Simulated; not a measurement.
## Al64N63 (V_N): charge-transition level (+1/0) of V_N above the valence top against share of exact exchange, fitted and tested on a withheld row

System: Al64N63 (V_N), 64 Al and 63 N in the cell. Cell as run: a = 14.686, b = 14.686, c = 11.753 Å, angles 125.1, 125.1, 94.5°, 127 atoms. From the study “V_N in AlN (P6_3mc) against the share of exact exchange”.

Method: plane-wave PAW DFT; relaxations with PBEsol, then single points with PBEsol and HSE06 form with several shares of exact exchange, on supercells at fixed charge in a uniform background. Settings shared by all rows: PAW set soft 1. The atoms were held at the semilocal structure, so a distortion that exact exchange would bring is missing. Only the charges 0 and +1 were run, each from one start, so (+1/0) need not be a change between stable states.

One row a share; atoms held at the PBEsol structures; one point at (¼, ¼, ¼).

The table, with one value held back:

| share of exact exchange | charge-transition level (+1/0) of V_N above the valence top (eV) |
| --- | --- |
| 0.1 | 3.666 |
| 0.2 | ? |
| 0.25 | 4.240 |
| 0.3 | 4.434 |
| 0.4 | 4.825 |

Fit the rows given and predict the charge-transition level (+1/0) of V_N above the valence top at share of exact exchange = 0.2.

**Law.** With the atoms held, the exchange term enters the Hamiltonian in proportion to its share α and the orbitals change little, so a charge-transition level of a localised state, formed from total energies and counted from the valence top, moves nearly on a straight line in α. In symbols, E = c0 + c1 α, with charge-transition level (+1/0) of V_N above the valence top in eV.

**Fit.** Least squares on 4 rows: the means are 0.2625 for α and 4.29125 for the value; the sums about the means are Sxx = 0.046875 and Sxy = 0.180988. So c1 = Sxy/Sxx = 3.86107 and c0 = 4.29125 − c1 × 0.2625 = 3.27772.

| share of exact exchange | α | computed | fit | computed − fit |
| --- | --- | --- | --- | --- |
| 0.1 | 0.1 | 3.666 | 3.6638 | 0.0022 |
| 0.25 | 0.25 | 4.240 | 4.2430 | -0.0030 |
| 0.3 | 0.3 | 4.434 | 4.4360 | -0.0020 |
| 0.4 | 0.4 | 4.825 | 4.8221 | 0.0029 |

The slope is 0.386 eV for each 0.1 of exact exchange.

**Prediction.** At share of exact exchange = 0.2, α = 0.2, so the law predicts 4.0499 eV. The computed value is 4.048 eV, 0.0019 below the prediction (under 0.1 % of it). The row lies between fitted rows, so this is an interpolation. The miss is smaller than the rms residual of the fit, 0.0025.

Measured cost of this study's runs, whether or not they are used above, on shared hosts:

| run | level | formula | atoms | charge | k-mesh | cutoff | hardware | runs | wall time |
| --- | --- | --- | --- | --- | --- | --- | --- | --- | --- |
| SCF and fields at the nuclei, from a saved state | HSE06-type hybrid, spin-polarised | Al64N63 | 127 | 0 | 1×1×1 | 420 eV | 1 × NVIDIA GB200 (shared by up to 2 runs) with 32 threads of Arm Neoverse V2 | 3 | 28 s each |
| SCF, from a saved state | HSE06-type hybrid | Al64N63 | 127 | +1 | 1×1×1 | 420 eV | 1 × NVIDIA GB200 (shared by up to 2 runs) with 32 threads of Arm Neoverse V2 | 3 | 11 to 13 s each |
| SCF and bands | HSE06-type hybrid | AlN | 16 | 0 | 2×2×2 | 420 eV | 1 × NVIDIA GB200 (shared by up to 2 runs) with 32 threads of Arm Neoverse V2 | 3 | 3.2 to 3.5 min each |
| place-levels (post-processing) | HSE06-type hybrid | Al64N63 | 127 | 0 | – | – | 32 threads of Arm Neoverse V2 | 1 | 0.17 s |

Each time is that of one step. Some steps read the files of earlier runs, which need not all be listed here.

[Hosts, paths, dates, database ids (printed as entryN), source tags and the programs' standing remarks are cut or masked in the printed files.]
